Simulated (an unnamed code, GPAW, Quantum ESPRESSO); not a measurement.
# Monolayer GeS: surface electronic structure, part 3 of 3

How far below the vacuum do the levels of monolayer GeS lie, and where along the normal do they sit?

unnamed code, Quantum ESPRESSO 7.5 and GPAW 26.7.0; DFT, LDA, plane-wave PAW, default files, scalar-relativistic (the session's first sound run).

So far, ionisation potential, upper face (eV): step 3 (relaxing the atoms, LDA) 4.93; step 4 (bands by layer, LDA) 4.79; step 6 (Quantum ESPRESSO: planar potential) 4.79.

### 9. The same cell in GPAW

This step: DFT, LDA, PAW datasets of GPAW, plane waves, scalar-relativistic (GPAW 26.7.0).

GPAW, with its own PAW datasets and plane waves, is a further check on the main run's cell.

run.py

```python
import json
import numpy as np
from ase import Atoms
from ase.parallel import paropen
from gpaw import GPAW, PW, FermiDirac, Mixer, MixerDif, setup_paths

atoms = Atoms(['Ge', 'S', 'S', 'Ge'],
              cell=[[3.861751, 0.0, 0.0], [0.0, 3.868238, 0.0], [0.0, 0.0, 17.470353]],
              scaled_positions=[[0.75, 0.5, 0.566595], [0.25, 0.0, 0.566595], [0.75, 0.5, 0.433405], [0.25, 0.0, 0.433405]],
              pbc=(True, True, True))
params = dict(mode=PW(420),
              xc='LDA',
              kpts={'size': (8, 8, 1), 'gamma': True},
              occupations=FermiDirac(0.02),
              nbands=-8,
              maxiter=200,
              txt='gs.txt',
              mixer=Mixer(0.05, 8, 80))
atoms.calc = calc = GPAW(**params)
atoms.get_potential_energy()
ef = calc.get_fermi_level()
nk, ns = len(calc.get_ibz_k_points()), calc.get_number_of_spins()
out = dict(free=atoms.get_potential_energy(force_consistent=True), ef=ef, nel=calc.get_number_of_electrons(), cell=atoms.cell[:], frac=atoms.get_scaled_positions(wrap=False),
           eig=[[calc.get_eigenvalues(k, s) for k in range(nk)] for s in range(ns)], forces=atoms.get_forces(apply_constraint=False))
out['v'] = calc.get_electrostatic_potential().mean(axis=(0, 1))
out['site_potential'] = calc.get_atomic_electrostatic_potentials()
dos = calc.dos(shift_fermi_level=False)
e = ef + np.arange(-30, 12, 0.05)
out['e'], out['dos'] = e - ef, dos.raw_dos(e, width=0.12)
kpts = [[0.5, 0.0, 0.0], [0.458333, 0.0, 0.0], [0.416667, 0.0, 0.0], [0.375, 0.0, 0.0], ..., [0.5, 0.041667, 0.0]]  # list cut here
bands = calc.fixed_density(kpts=kpts, symmetry='off', txt='bands.txt', convergence={'bands': -2})
out['band_e'] = [[bands.get_eigenvalues(k, s) for k in range(len(kpts))] for s in range(ns)]
bands.write('bands.gpw', mode='all')
with paropen('out.json', 'w') as f:
    json.dump(out, f, default=lambda a: a.tolist())
```

Run with:

```console
$ OMP_NUM_THREADS=1 mpirun -n 4 gpaw python run.py > run.log
```

Numbers from this step:

```
free energy                                                         : -20.39 eV
Fermi energy                                                        : -1.066 eV
gap on the k-mesh                                                   : 1.169 eV
ionisation potential, upper face                                    : 4.784 eV
upper vacuum level less the lowest empty level (Kohn–Sham affinity) : 3.614 eV
ionisation potential, lower face                                    : 4.784 eV
```

A(k,E), total over k along the path and E. Zero: valence-band maximum.

Ten even steps from '0' (0.0 eV⁻¹) to '9' (5.2 eV⁻¹), each cell a mean:
```
513213010131403664330000042566
044040000031261131300000003040
253620000006443403000000001213
933323333333437422000000000418
233000000000232440000000000153
000000000000000000000000000000
000000000000000000000000000000
123100000001322100000000000011
410233333333003551000000000255
023332000133330004000000000300
023322202323331001400000015000
520012464210005510266666651026
154000000000352165410000025651
622530000025415641251000351156
023136545641220034004435300510
000233455332100002200231003100
000000000000000000400000022000
000000000000000000051000240000
000001333200000000014203400000
000012000120000000000463000000
000110000012000000000000000000
000200000001100000001463000000
```
Columns: k along the path (Å⁻¹) from 0 to 3.25; rows upwards: E (eV) from -7.27 to 3.42.

Peaks of A(k,E) at the labelled points: for each region the eleven nearest the zero at most, each over 6 % of that point's highest, and the highest may be left out; weight and spread sum the levels within three half widths or 0.3 eV, so near peaks share levels. Peaks of the spectral function, the first 40 of 57 rows:

```csv
point,weight on,E (eV),A (1/eV),weight near the peak,rms spread of levels (eV)
X,total,-3.09,7.999,2,0
X,total,-2.13,7.939,2,0
X,total,-0.59,7.94,2,0
X,total,1.75,14.12,4,0.028
X,total,3.31,7.983,2,0
X,top,-3.09,1.629,0.41,0
X,top,-2.13,0.513,0.127,0
X,top,-0.59,0.933,0.235,0
X,top,1.73,1.657,0.469,0.028
X,top,3.31,2.245,0.564,0
X,middle,-3.09,2.514,0.63,0
X,middle,-2.13,1.771,0.445,0
X,middle,-0.59,2.034,0.513,0
X,middle,1.75,1.957,0.549,0.028
X,middle,3.31,1.519,0.381,0
Γ,total,-5.53,3.988,1,0
Γ,total,-3.91,11.63,3,0.013
Γ,total,-2.09,7.909,2,0.008
Γ,total,-0.67,4.002,1,0
Γ,total,1.69,3.985,1,0
Γ,top,-5.53,0.604,0.152,0
Γ,top,-3.91,1.358,0.349,0.012
Γ,top,-2.09,0.749,0.189,0.008
Γ,top,-0.67,0.959,0.241,0
Γ,top,1.69,1.3,0.328,0
Γ,middle,-5.53,0.971,0.243,0
Γ,middle,-3.91,2.696,0.697,0.013
Γ,middle,-2.09,0.812,0.204,0.008
Γ,middle,-0.67,0.797,0.2,0
Γ,middle,1.69,0.704,0.176,0
Y,total,-3.09,7.971,2,0
Y,total,-2.13,8.035,2,0
Y,total,-0.57,8.009,2,0
Y,total,1.77,14.14,4,0.028
Y,total,3.31,8.005,2,0
Y,top,-3.09,1.626,0.41,0
Y,top,-2.13,0.519,0.127,0
Y,top,-0.57,0.94,0.235,0
Y,top,1.75,1.673,0.469,0.027
Y,top,3.31,2.251,0.564,0
```

From the valence-band maximum. The planar mean, electrostatic potential by z:

```csv
z (Å),"planar mean, electrostatic potential (eV)"
0.0,4.78
0.5,4.78
1.0,4.78
1.5,4.78
2.0,4.78
2.5,4.78
3.0,4.78
3.5,4.78
4.0,4.78
4.5,4.78
5.0,4.76
5.5,4.68
6.0,4.30
6.5,2.51
7.0,-4.95
7.5,-21.1
8.0,-9.90
8.5,0.235
9.0,-0.0419
9.5,-11.0
10.0,-20.6
10.5,-4.13
11.0,2.71
11.5,4.34
12.0,4.69
12.5,4.76
13.0,4.78
13.5,4.78
14.0,4.78
14.5,4.78
15.0,4.78
15.5,4.78
16.0,4.78
16.5,4.78
17.0,4.78
```

The DOS has structure finer than the step of the table below, so its rows give means over 1 eV, whole bins alone (the curve runs from -15.8 to 4.93 eV). Peaks (eV: height): -12.5: 5.36, -2.4: 5.98, -0.8: 4.89, 1.7: 3.99, 3.9: 5.57, 4.3: 4.45, 4.8: 4.36.

DOS against E, zero at the valence-band maximum; means over each step:

E (eV), DOS (states/eV/cell) and a bar:
```
      -15       0.06 #
      -14       1.00 ########
      -13       2.05 #################
      -12       0.89 #######
      -11       0.00 
      -10       0.00 
       -9       0.41 ###
       -8       2.25 ###################
       -7       1.05 #########
       -6       0.68 ######
       -5       0.85 #######
       -4       2.67 ######################
       -3       2.47 #####################
       -2       2.94 #########################
       -1       2.33 ###################
        0       0.36 ###
        1       0.39 ###
        2       2.69 #######################
        3       2.26 ###################
        4       3.58 ##############################
```

Levels are drawn here with a half width of 0.08 eV, so heights of A(k,E) don't compare between steps with other widths.

### 10. GPAW with atomic orbitals

This step: DFT, LDA, PAW datasets of GPAW, numerical atomic orbitals (LCAO), scalar-relativistic (GPAW 26.7.0).

An atomic-orbital basis pays off in large cells; this run shows what it costs in accuracy.

run.py: that of step 9 with these lines changed.

```diff
@@ -10,3 +10,3 @@
               pbc=(True, True, True))
-params = dict(mode=PW(420),
+params = dict(mode='lcao',
               xc='LDA',
@@ -17,2 +17,4 @@
               txt='gs.txt',
+              basis='dzp',
+              h=0.2,
               mixer=Mixer(0.05, 8, 80))
@@ -30,3 +32,3 @@
 kpts = [[0.5, 0.0, 0.0], [0.458333, 0.0, 0.0], [0.416667, 0.0, 0.0], [0.375, 0.0, 0.0], ..., [0.5, 0.041667, 0.0]]  # list cut here
-bands = calc.fixed_density(kpts=kpts, symmetry='off', txt='bands.txt', convergence={'bands': -2})
+bands = calc.fixed_density(kpts=kpts, symmetry='off', txt='bands.txt')
 out['band_e'] = [[bands.get_eigenvalues(k, s) for k in range(len(kpts))] for s in range(ns)]
```

Numbers from this step:

```
free energy                                                         : -19.67 eV
Fermi energy                                                        : -0.9137 eV
gap on the k-mesh                                                   : 1.174 eV
ionisation potential, upper face                                    : 4.891 eV
upper vacuum level less the lowest empty level (Kohn–Sham affinity) : 3.717 eV
ionisation potential, lower face                                    : 4.891 eV
```

A(k,E), total over k along the path and E. Zero: valence-band maximum.

Ten even steps from '0' (0.0 eV⁻¹) to '9' (4.8 eV⁻¹), each cell a mean:
```
512304000222304664140000041656
035031000040351130400000022040
043530000016351402200000004022
822533333334417404000000000406
644100000000346661000000000366
021000000000020010000000000010
000000000000000000000000000000
023000000000231000000000000000
510311333213104640000000000066
133452100154332033000000000510
001113100211110003200000004100
432333666433234200453333363003
330000010000023552124444411264
546300000002654535640000056536
232463100254232261035101610351
002337999843200004001665001400
000011100110000001300000004000
000000000000000000330000051000
000000132000000000032000410000
000003201310000000004646200000
000020000020000000000130000000
000210000002000000000010000000
```
Columns: k along the path (Å⁻¹) from 0 to 3.25; rows upwards: E (eV) from -7.06 to 3.64.

Peaks of A(k,E) at the labelled points: for each region the eleven nearest the zero at most, each over 6 % of that point's highest, and the highest may be left out; weight and spread sum the levels within three half widths or 0.3 eV, so near peaks share levels. Peaks of the spectral function, the first 40 of 54 rows:

```csv
point,weight on,E (eV),A (1/eV),weight near the peak,rms spread of levels (eV)
X,total,-3.1,7.989,2,0
X,total,-2.18,7.968,2,0
X,total,-0.58,7.998,2,0
X,total,1.76,13.37,4,0.035
X,total,3.6,7.992,2,0
X,top,-3.1,1.597,0.402,0
X,top,-2.18,0.542,0.134,0
X,top,-0.58,1,0.25,0
X,top,1.74,1.579,0.47,0.035
X,top,3.6,2.087,0.523,0
X,middle,-3.1,2.249,0.565,0
X,middle,-2.18,1.379,0.344,0
X,middle,-0.58,1.634,0.409,0
X,middle,1.76,1.386,0.411,0.035
X,middle,3.6,1.313,0.329,0
Γ,total,-5.56,3.996,1,0
Γ,total,-3.94,11.42,3,0.018
Γ,total,-2.1,7.817,2,0.008
Γ,total,-0.62,3.997,1,0
Γ,total,1.94,3.942,1,0
Γ,top,-5.56,0.597,0.15,0
Γ,top,-3.94,1.334,0.353,0.017
Γ,top,-2.1,0.756,0.193,0.008
Γ,top,-0.62,0.948,0.238,0
Γ,top,1.94,1.214,0.309,0
Γ,middle,-5.56,0.859,0.215,0
Γ,middle,-3.94,2.167,0.569,0.017
Γ,middle,-2.1,0.567,0.144,0.008
Γ,middle,-0.62,0.672,0.169,0
Γ,middle,1.94,0.654,0.166,0
Y,total,-3.1,7.959,2,0
Y,total,-2.16,8.042,2,0
Y,total,-0.58,7.897,2,0
Y,total,1.78,13.44,4,0.034
Y,total,3.6,7.976,2,0
Y,top,-3.1,1.594,0.403,0
Y,top,-2.16,0.546,0.134,0
Y,top,-0.58,0.986,0.25,0
Y,top,1.76,1.591,0.469,0.034
Y,top,3.6,2.082,0.523,0
```

From the valence-band maximum. The planar mean, electrostatic potential by z:

z (Å), planar mean, electrostatic potential (eV) and a bar from the least value:
```
        0        4.9 ##############################
        1        4.9 ##############################
        2        4.9 ##############################
        3        4.9 ##############################
        4        4.9 ##############################
        5        4.9 ##############################
        6        4.5 #############################
        7       -4.9 ##################
        8      -10.1 ############
        9       -0.3 ########################
       10      -20.6 
       11        2.9 ############################
       12        4.8 ##############################
       13        4.9 ##############################
       14        4.9 ##############################
       15        4.9 ##############################
       16        4.9 ##############################
       17        4.9 ##############################
```

The DOS has structure finer than the step of the table below, so its rows give means over 0.5 eV, whole bins alone (the curve runs from -15.9 to 6.79 eV). Peaks (eV: height): -12.51: 4.91, -3.61: 4.02, -2.41: 5.87, -0.71: 5.04, 3.79: 4.43, 4.09: 4.93, 5.29: 4.83.

Table of DOS by E, zero at the valence-band maximum; means over each step:

E (eV), DOS (states/eV/cell) and a bar:
```
    -15.5       0.00 
    -15.0       0.01 
    -14.5       0.67 #####
    -14.0       0.97 #######
    -13.5       1.18 #########
    -13.0       1.86 ##############
    -12.5       3.26 #########################
    -12.0       0.05 
    -11.5       0.00 
    -11.0       0.00 
    -10.5       0.00 
    -10.0       0.00 
     -9.5       0.00 
     -9.0       0.21 ##
     -8.5       2.50 ###################
     -8.0       1.63 ############
     -7.5       2.00 ###############
     -7.0       0.69 #####
     -6.5       0.43 ###
     -6.0       0.92 #######
     -5.5       0.90 #######
     -5.0       0.68 #####
     -4.5       1.22 #########
     -4.0       3.05 #######################
     -3.5       2.89 ######################
     -3.0       2.27 #################
     -2.5       3.95 ##############################
     -2.0       2.72 #####################
     -1.5       0.70 #####
     -1.0       2.70 #####################
     -0.5       2.21 #################
      0.0       0.29 ##
      0.5       0.00 
      1.0       0.20 #
      1.5       1.99 ###############
      2.0       2.40 ##################
      2.5       2.42 ##################
      3.0       2.28 #################
      3.5       1.99 ###############
      4.0       3.72 ############################
      4.5       2.34 ##################
      5.0       2.40 ##################
      5.5       2.35 ##################
      6.0       1.07 ########
      6.5       0.70 #####
```

Levels are drawn here with a half width of 0.08 eV, so heights of A(k,E) don't compare between steps with other widths.

### 11. The programs side by side

Each program ran the same cell and functional with its own potentials and basis. Levels are from each run's zero of energy. The LCAO run uses a double-zeta polarised basis, which isn't converged: its levels can miss those of plane waves by tenths of an eV or more, filled ones included.

```csv
quantity,unnamed code,QE,GPAW,GPAW LCAO
"ionisation potential, upper face (eV)",4.79,4.79,4.78,4.89
level at X (eV),-2.12,-2.12,-2.14,-2.17
level at X (eV),-0.58,-0.58,-0.58,-0.58
level at X (eV),1.72,1.72,1.71,1.73
level at X (eV),1.78,1.78,1.77,1.79
level at Γ (eV),-2.09,-2.10,-2.10,-2.10
level at Γ (eV),-2.08,-2.08,-2.08,-2.10
level at Γ (eV),-0.66,-0.67,-0.67,-0.62
level at Γ (eV),1.69,1.69,1.68,1.93
level at Y (eV),-2.11,-2.11,-2.13,-2.16
level at Y (eV),-0.57,-0.57,-0.57,-0.57
level at Y (eV),1.73,1.73,1.73,1.74
level at Y (eV),1.79,1.79,1.79,1.81
```

### 12. What came out

```yaml
ionisation_potential: 4.79 eV
electron_affinity_kohn_sham: 3.61 eV
```

In words: The valence top of monolayer GeS lies 4.79 eV below the vacuum and the lowest empty level 3.61 eV. The gap on the path is nearly direct (the least direct gap, at a point between X and Γ, is within 0.03 eV). The scalar-relativistic gap is 0.69 eV wider than in the crystal as given, the usual direction, since the bands that disperse along the stacking narrow in few sheets; relaxation of the sheet may add to it. At 21.2 eV the valence spectrum has its highest listed peaks within 10.8 eV at 0.8 eV (S 3p), 2.4 eV (S 3p) and 3.6 eV (S 3p). At 1486.7 eV the valence spectrum has its highest listed peaks within 13 eV at 0.7 eV (mixed, Ge 4s leading), 2.4 eV (S 3p), 7.7 eV (Ge 4s), 8.2 eV (Ge 4s) and 12.6 eV (S 3s), and the deeper Ge 3d line at 24.6 eV is higher still (without the spin–orbit splitting that a measurement shows). The shell named is the one with most of the intensity, cross sections included, not always the one with most states there. In the main run, from 1486.7 eV towards hard X-rays the Ge 4s share grows by 27 points, as its cross section falls more slowly with photon energy than those of the shells it gains on. The plane-wave programs agree on the ionisation potential, upper face to 0.01 eV. Over the 12 levels in this table, those of QE differ from the unnamed code's by 0.002 eV on average and 0.002 eV at most, matching each to the nearest level within 0.3 eV. Over the 12 levels in this table, those of GPAW differ from the unnamed code's by 0.008 eV on average and 0.021 eV at most, matching each to the nearest level within 0.3 eV. Over the 12 levels in this table, those of GPAW LCAO differ from the unnamed code's by 0.038 eV on average and 0.246 eV at most, matching each to the nearest level within 0.3 eV. The structure comes from a computed Materials Project entry, not from a measurement. The in-plane lattice is the parent's, not this functional's own, and band edges are sensitive to such strain. Semilocal functionals put filled localised shells such as Ge 3d too near the top of the filled states. The affinity uses the Kohn–Sham gap, which is too small, so the true affinity is lower and the true ionisation potential usually higher.

[Logs are printed without paths, hosts, clocks, repeated set-up lines and the standing remarks that a program may print on its own settings, such as how far it seeks lower states.]

[Hosts, paths, dates, database ids (printed as entryN), source tags and the programs' standing remarks are cut or masked in the printed files.]

[Maps of the electrostatic potential energy from the unnamed code leave out the sawtooth potential of an applied field or a dipole correction, so their vacuum need not be flat; work functions include it.]
